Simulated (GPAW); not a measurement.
Computed results, one entry a study.

**Dielectric function and optical constants of TlBr**

The structure is cubic, space group Pm-3m (No. 221). Conventional cell: a = 3.980 Å, b = 3.980 Å, c = 3.980 Å, α = 90.00°, β = 90.00°, γ = 90.00°. Nearest to Tl lie 8 Br at 3.45 Å. Br has 8 Tl at 3.45 Å nearest. Farther neighbours and most contacts between anions are not listed.

```
method                                                                                           : DFT, LDA, plane-wave PAW (GPAW data sets), scalar-relativistic, RPA, optical limit (and 2 further levels or steps)
program                                                                                          : GPAW 26.7.0
settings of one run                                                                              : response mesh 10×10×10, line width 0.1 eV, local field cutoff 80 eV, cutoff 450 eV, RPA kernel
cost                                                                                             : 3 runs, 69 s in all on 1 thread of Arm Neoverse V2, shared host (the runs of this entry)
notes                                                                                            : Excitons and phonon-assisted transitions are missing; LDA gaps are as a rule too small, which pulls the onset down and ε∞ up, while the missing spin-orbit coupling works the other way with such heavy atoms. Distinct maxima of Im ε, read by a parabola through the highest points, lie at 3.68 eV (8.5), 4.82 eV (12), 5.81 eV (5.4) and 6.61 eV (4.1).
electronic dielectric constant ε∞, mean over x, y and z (by symmetry where fewer were run) (RPA) : 6.04
main peak of Im epsilon, first axis                                                              : 4.82 eV
```

At this level (LDA, RPA) TlBr has ε∞ = 6.04 and n = 2.50 at 1550 nm, and Im ε peaks at 4.8 eV. On the mesh the gap is 1.63 eV and the least direct gap 1.63 eV.

[Machine, clock and banner lines and Python warnings are left out of the logs.]

[Logs are printed without paths, hosts, clocks, repeated set-up lines and the standing remarks that a program may print on its own settings, such as how far it seeks lower states.]

[Hosts, paths, dates, database ids (printed as entryN), source tags and the programs' standing remarks are cut or masked in the printed files.]
